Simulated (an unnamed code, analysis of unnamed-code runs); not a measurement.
# ScOF (P2_1/c): the host for defect calculations, part 2 of 3

Aim: the runs on the perfect crystal ScOF (P2_1/c) that a defect calculation needs first.

unnamed code; plane-wave PAW DFT, PBEsol; single point of the host's primitive cell on a dense mesh (the session's first sound run).

So far: The structure; Primitive cell on a dense mesh; Self-consistent run.

## 4. Defect free supercell relaxed from its symmetric sites

This cell, the one that will hold the defects, is built from the relaxed host. Its coarser k-points can move the atoms a little, so it is relaxed from the symmetric sites, as the reference for the test of stability.

This step: plane-wave PAW DFT, PBEsol; relaxation of the defect-free supercell from its symmetric sites (unnamed code).

Contents of pristine.symmetric/input.yaml:

```yaml
crystal:
  lattice:
    - [-6.0530123986, 5.1244897808, 5.1408746418]
    - [4.2545133886, -5.1244897808, 5.1297128978]
    - [6.0530123986, 5.1244897808, -5.1408746418]
  atoms:
    - { symbol: Sc, position: [0.3800276225, 0.4898816905, 0.581874652] }
    - { symbol: Sc, position: [0.3800276225, 0.9898816905, 0.081874652] }
    - { symbol: Sc, position: [0.8800276225, 0.4898816905, 0.081874652] }
    - { symbol: Sc, position: [0.8800276225, 0.9898816905, 0.581874652] }
    - { symbol: Sc, position: [0.0919929615, 0.2601183095, 0.140145932] }
    - { symbol: Sc, position: [0.0919929615, 0.7601183095, 0.640145932] }
    - { symbol: Sc, position: [0.5919929615, 0.2601183095, 0.640145932] }
    - { symbol: Sc, position: [0.5919929615, 0.7601183095, 0.140145932] }
    - { symbol: Sc, position: [0.1199723775, 0.0101183095, 0.418125348] }
    - { symbol: Sc, position: [0.1199723775, 0.5101183095, 0.918125348] }
    - { symbol: Sc, position: [0.6199723775, 0.0101183095, 0.918125348] }
    - { symbol: Sc, position: [0.6199723775, 0.5101183095, 0.418125348] }
    - { symbol: Sc, position: [0.4080070385, 0.2398816905, 0.859854068] }
    - { symbol: Sc, position: [0.4080070385, 0.7398816905, 0.359854068] }
    - { symbol: Sc, position: [0.9080070385, 0.2398816905, 0.359854068] }
    - { symbol: Sc, position: [0.9080070385, 0.7398816905, 0.859854068] }
    - { symbol: O, position: [0.3790750909, 0.2778222115, 0.6449537593] }
    - { symbol: O, position: [0.3790750909, 0.7778222115, 0.1449537593] }
    - { symbol: O, position: [0.8790750909, 0.2778222115, 0.1449537593] }
    - { symbol: O, position: [0.8790750909, 0.7778222115, 0.6449537593] }
    - { symbol: O, position: [0.3671315478, 0.4721777885, 0.3512528794] }
    - { symbol: O, position: [0.3671315478, 0.9721777885, 0.8512528794] }
    - { symbol: O, position: [0.8671315478, 0.4721777885, 0.8512528794] }
    - { symbol: O, position: [0.8671315478, 0.9721777885, 0.3512528794] }
    - { symbol: O, position: [0.1209249091, 0.2221777885, 0.3550462407] }
    - { symbol: O, position: [0.1209249091, 0.7221777885, 0.8550462407] }
    - { symbol: O, position: [0.6209249091, 0.2221777885, 0.8550462407] }
    - { symbol: O, position: [0.6209249091, 0.7221777885, 0.3550462407] }
    - { symbol: O, position: [0.1328684522, 0.0278222115, 0.6487471206] }
    - { symbol: O, position: [0.1328684522, 0.5278222115, 0.1487471206] }
    - { symbol: O, position: [0.6328684522, 0.0278222115, 0.1487471206] }
    - { symbol: O, position: [0.6328684522, 0.5278222115, 0.6487471206] }
    - { symbol: F, position: [0.4931610473, 0.3008966403, 0.1349977646] }
    - { symbol: F, position: [0.4931610473, 0.8008966403, 0.6349977646] }
    - { symbol: F, position: [0.9931610473, 0.3008966403, 0.6349977646] }
    - { symbol: F, position: [0.9931610473, 0.8008966403, 0.1349977646] }
    - { symbol: F, position: [0.3341011243, 0.4491033597, 0.942264407] }
    - { symbol: F, position: [0.3341011243, 0.9491033597, 0.442264407] }
    - { symbol: F, position: [0.8341011243, 0.4491033597, 0.442264407] }
    - { symbol: F, position: [0.8341011243, 0.9491033597, 0.942264407] }
    - { symbol: F, position: [0.0068389527, 0.1991033597, 0.8650022354] }
    - { symbol: F, position: [0.0068389527, 0.6991033597, 0.3650022354] }
    - { symbol: F, position: [0.5068389527, 0.1991033597, 0.3650022354] }
    - { symbol: F, position: [0.5068389527, 0.6991033597, 0.8650022354] }
    - { symbol: F, position: [0.1658988757, 0.0508966403, 0.057735593] }
    - { symbol: F, position: [0.1658988757, 0.5508966403, 0.557735593] }
    - { symbol: F, position: [0.6658988757, 0.0508966403, 0.557735593] }
    - { symbol: F, position: [0.6658988757, 0.5508966403, 0.057735593] }
basis:
  ecutwfc: 700
  xc_grid: 2
hamiltonian:
  xc: pbesol
kpoints:
  mp_grid: { grid: [1, 1, 1] }
scf:
  occupations: { method: fermi_dirac, width: 0.01 }
  max_iter: 80
output:
  forces: true
relax:
  f_tol: 0.01
  max_steps: 60
  escape_saddle: false
checkpoint:
  write: "../pristine.symmetric.run"
  compress: false
  write_wavefunctions: false
  write_every: 100000
```

Run with:

```bash
$ dft run input.yaml --threads 4 --pin off --max-ram 7536MiB --backend cpu --events-out ev --progress --plain --runs-dir out
```

Numbers of over 12 decimals in the logs are rounded to 6 here.

Output:

```text
[... repeated set-up lines and file paths are left out, and long positions are rounded to six places ...]
[...]
Crystal: 48 atoms, lattice volume = 542.398 Å³
Basis set: ecut = 700 eV, 22833 PW (Γ), exchange–correlation on 180×150×180 points (8 copies of the dense FFT grid, shifted against one another)
Bands: 240, of which v1, the nominal top of the filled ones, is band 192 counted from 1 (191 counted from 0)
Symmetry: 16 space group operations
[...]
k-points: 1
[...]
SCF iter   1: F=—  HF=-55660.570516 eV  |F-HF|=—  |Δ(HF+E_count)|=         —  Δρ=1.64e-2  dr2=1.12e0  ethr=1.77e-3  ⟨swp⟩=6.0  Hψ=864  notcnv=0  defer=22
[...]
SCF iter   7: F=-55660.292403 eV  HF=-55660.292402 eV  |F-HF|=3.56e-7  |Δ(HF+E_count)|=   1.07e-5  Δρ=8.41e-6  dr2=4.73e-7  ethr=6.51e-10  ⟨swp⟩=4.0  Hψ=716  notcnv=0
SCF 1 converged in 7 iterations: F = -55660.292403 eV  dr2 = 4.73e-7
[...]
relax step   1: F+E_penalty+E_count = -55660.29240275 eV  Δ(F+E_penalty+E_count) = +0.000e0 eV  max|allowed force component| = 2.632e-2 eV/Å  Δτ_max = 0.0000 Å  (7 SCF iters, dr2 threshold 2.50e-6 eV, accepted)
[... the SCF cycles and remarks between the steps are left out from here to the last step ...]
relax step   2: F+E_penalty+E_count = -55660.29412309 eV  Δ(F+E_penalty+E_count) = -1.720e-3 eV  max|allowed force component| = 1.450e-2 eV/Å  Δτ_max = 0.0046 Å  (5 SCF iters, accepted)
relax step   3: F+E_penalty+E_count = -55660.29592624 eV  Δ(F+E_penalty+E_count) = -1.803e-3 eV  max|allowed force component| = 1.062e-2 eV/Å  Δτ_max = 0.0105 Å  (6 SCF iters, accepted)
SCF iter   1: F=—  HF=-55660.297268 eV  |F-HF|=—  |Δ(HF+E_count)|=         —  Δρ=1.50e-3  dr2=4.61e-3  ethr=1.21e-5  ⟨swp⟩=3.0  Hψ=423  notcnv=0  defer=39
[...]
SCF iter   6: F=-55660.296796 eV  HF=-55660.296796 eV  |F-HF|=5.14e-9  |Δ(HF+E_count)|=   3.04e-8  Δρ=2.60e-6  dr2=2.38e-8  ethr=2.60e-11  ⟨swp⟩=4.0  Hψ=699  notcnv=0
SCF 4 converged in 6 iterations: F = -55660.296796 eV  dr2 = 2.38e-8
relax step   4: F+E_penalty+E_count = -55660.29679555 eV  Δ(F+E_penalty+E_count) = -8.693e-4 eV  max|allowed force component| = 6.806e-3 eV/Å  Δτ_max = 0.0121 Å  (6 SCF iters, accepted)
SCF converged after 6 iterations
Free energy (F): -55660.296796 eV
[...]
Internal energy: -55660.296796 eV  (E = F + TS)
E sigma→0 (E₀):  -55660.296796 eV
Fermi energy:    9.762886 eV
[...]
--- Forces (eV/Å), atoms counted from 1 ---
  atom   1  Sc     0.00630436    -0.00680634     0.00288600
  atom   2  Sc     0.00630436    -0.00680634     0.00288600
  atom   3  Sc     0.00630436    -0.00680634     0.00288600
  atom   4  Sc     0.00630436    -0.00680634     0.00288600
  atom   5  Sc    -0.00630436    -0.00680634    -0.00288600
  atom   6  Sc    -0.00630436    -0.00680634    -0.00288600
  atom   7  Sc    -0.00630436    -0.00680634    -0.00288600
  atom   8  Sc    -0.00630436    -0.00680634    -0.00288600
  atom   9  Sc    -0.00630436     0.00680634    -0.00288600
  atom  10  Sc    -0.00630436     0.00680634    -0.00288600
  atom  11  Sc    -0.00630436     0.00680634    -0.00288600
  atom  12  Sc    -0.00630436     0.00680634    -0.00288600
  atom  13  Sc     0.00630436     0.00680634     0.00288600
  atom  14  Sc     0.00630436     0.00680634     0.00288600
  atom  15  Sc     0.00630436     0.00680634     0.00288600
  atom  16  Sc     0.00630436     0.00680634     0.00288600
  atom  17  O     -0.00660115     0.00401004    -0.00040511
  atom  18  O     -0.00660115     0.00401004    -0.00040511
  atom  19  O     -0.00660115     0.00401004    -0.00040511
  atom  20  O     -0.00660115     0.00401004    -0.00040511
  atom  21  O      0.00660115     0.00401004     0.00040511
  atom  22  O      0.00660115     0.00401004     0.00040511
  atom  23  O      0.00660115     0.00401004     0.00040511
  atom  24  O      0.00660115     0.00401004     0.00040511
  atom  25  O      0.00660115    -0.00401004     0.00040511
  atom  26  O      0.00660115    -0.00401004     0.00040511
  atom  27  O      0.00660115    -0.00401004     0.00040511
  atom  28  O      0.00660115    -0.00401004     0.00040511
  atom  29  O     -0.00660115    -0.00401004    -0.00040511
  atom  30  O     -0.00660115    -0.00401004    -0.00040511
  atom  31  O     -0.00660115    -0.00401004    -0.00040511
  atom  32  O     -0.00660115    -0.00401004    -0.00040511
  atom  33  F     -0.00525310    -0.00211622    -0.00104766
  atom  34  F     -0.00525310    -0.00211622    -0.00104766
  atom  35  F     -0.00525310    -0.00211622    -0.00104766
  atom  36  F     -0.00525310    -0.00211622    -0.00104766
  atom  37  F      0.00525310    -0.00211622     0.00104766
  atom  38  F      0.00525310    -0.00211622     0.00104766
  atom  39  F      0.00525310    -0.00211622     0.00104766
  atom  40  F      0.00525310    -0.00211622     0.00104766
  atom  41  F      0.00525310     0.00211622     0.00104766
  atom  42  F      0.00525310     0.00211622     0.00104766
  atom  43  F      0.00525310     0.00211622     0.00104766
  atom  44  F      0.00525310     0.00211622     0.00104766
  atom  45  F     -0.00525310     0.00211622    -0.00104766
  atom  46  F     -0.00525310     0.00211622    -0.00104766
  atom  47  F     -0.00525310     0.00211622    -0.00104766
  atom  48  F     -0.00525310     0.00211622    -0.00104766
  max |Σ_I F_I| component: 5.64e-18 eV/Å
--- Relaxed structure (4 steps of the walk, 4 accepted, 0 SCFs on fresh bases) ---
  F+E_penalty+E_count = -55660.29679555 eV   max|allowed force component| = 6.806e-3 eV/Å
  atoms:
    - { symbol: Sc, position: [0.379994, 0.489966, 0.581915] }
    - { symbol: Sc, position: [0.379994, 0.989966, 0.081915] }
    - { symbol: Sc, position: [0.879994, 0.489966, 0.081915] }
    - { symbol: Sc, position: [0.879994, 0.989966, 0.581915] }
    - { symbol: Sc, position: [0.091950, 0.260034, 0.140028] }
    - { symbol: Sc, position: [0.091950, 0.760034, 0.640028] }
    - { symbol: Sc, position: [0.591950, 0.260034, 0.640028] }
    - { symbol: Sc, position: [0.591950, 0.760034, 0.140028] }
    - { symbol: Sc, position: [0.120006, 0.010034, 0.418085] }
    - { symbol: Sc, position: [0.120006, 0.510034, 0.918085] }
    - { symbol: Sc, position: [0.620006, 0.010034, 0.918085] }
    - { symbol: Sc, position: [0.620006, 0.510034, 0.418085] }
    - { symbol: Sc, position: [0.408050, 0.239966, 0.859972] }
    - { symbol: Sc, position: [0.408050, 0.739966, 0.359972] }
    - { symbol: Sc, position: [0.908050, 0.239966, 0.359972] }
    - { symbol: Sc, position: [0.908050, 0.739966, 0.859972] }
    - { symbol: O, position: [0.379263, 0.278357, 0.645342] }
    - { symbol: O, position: [0.379263, 0.778357, 0.145342] }
    - { symbol: O, position: [0.879263, 0.278357, 0.145342] }
    - { symbol: O, position: [0.879263, 0.778357, 0.645342] }
    - { symbol: O, position: [0.366986, 0.471643, 0.350907] }
    - { symbol: O, position: [0.366986, 0.971643, 0.850907] }
    - { symbol: O, position: [0.866986, 0.471643, 0.850907] }
    - { symbol: O, position: [0.866986, 0.971643, 0.350907] }
    - { symbol: O, position: [0.120737, 0.221643, 0.354658] }
    - { symbol: O, position: [0.120737, 0.721643, 0.854658] }
    - { symbol: O, position: [0.620737, 0.221643, 0.854658] }
    - { symbol: O, position: [0.620737, 0.721643, 0.354658] }
    - { symbol: O, position: [0.133014, 0.028357, 0.649093] }
    - { symbol: O, position: [0.133014, 0.528357, 0.149093] }
    - { symbol: O, position: [0.633014, 0.028357, 0.149093] }
    - { symbol: O, position: [0.633014, 0.528357, 0.649093] }
    - { symbol: F, position: [0.489687, 0.299689, 0.133909] }
    - { symbol: F, position: [0.489687, 0.799689, 0.633909] }
    - { symbol: F, position: [0.989687, 0.299689, 0.633909] }
    - { symbol: F, position: [0.989687, 0.799689, 0.133909] }
    - { symbol: F, position: [0.334220, 0.450311, 0.939998] }
    - { symbol: F, position: [0.334220, 0.950311, 0.439998] }
    - { symbol: F, position: [0.834220, 0.450311, 0.439998] }
    - { symbol: F, position: [0.834220, 0.950311, 0.939998] }
    - { symbol: F, position: [0.010313, 0.200311, 0.866091] }
    - { symbol: F, position: [0.010313, 0.700311, 0.366091] }
    - { symbol: F, position: [0.510313, 0.200311, 0.366091] }
    - { symbol: F, position: [0.510313, 0.700311, 0.866091] }
    - { symbol: F, position: [0.165780, 0.049689, 0.060002] }
    - { symbol: F, position: [0.165780, 0.549689, 0.560002] }
    - { symbol: F, position: [0.665780, 0.049689, 0.560002] }
    - { symbol: F, position: [0.665780, 0.549689, 0.060002] }
```

Run time: 8.9 s. Hardware: 4 threads of Intel Xeon 6975P-C (Granite Rapids), shared host; peak memory 1.4 GiB; 32 s of CPU time.

Relaxation path:

```
step  energy less that of the first step (eV)  largest force component (eV/Å)
   1                                   0.0000                          0.0263
   2                                  -0.0017                          0.0145
   3                                  -0.0035                          0.0106
   4                                  -0.0044                          0.0068
```

The run keeps the 16 symmetry operations that it works with, so distortions that break them were not tested.

The atoms that moved most (Å):

```
atom      dx      dy      dz  length
 F34   0.009  -0.017  -0.018   0.027
 F38  -0.009  -0.017   0.018   0.027
 F43  -0.009   0.017   0.018   0.027
 F47   0.009   0.017  -0.018   0.027
 F33   0.009  -0.017  -0.018   0.027
 F42  -0.009   0.017   0.018   0.027
 F36   0.009  -0.017  -0.018   0.027
 F45   0.009   0.017  -0.018   0.027
```

From the first step to the last the energy fell by 0.004 eV, and the largest move was 0.027 Å (F34 and 15 other atoms alike).

(Part 2 of 3 ends here.)

[Logs are printed without paths, hosts, clocks, repeated set-up lines and the standing remarks that a program may print on its own settings, such as how far it seeks lower states.]

[Hosts, paths, dates, database ids (printed as entryN), source tags and the programs' standing remarks are cut or masked in the printed files.]

[Runs of the host that timed out are not shown.]

[For some hosts the program warned that the k-mesh of the response run may be too coarse for force constants and the static dielectric constant; such warnings are not always shown.]
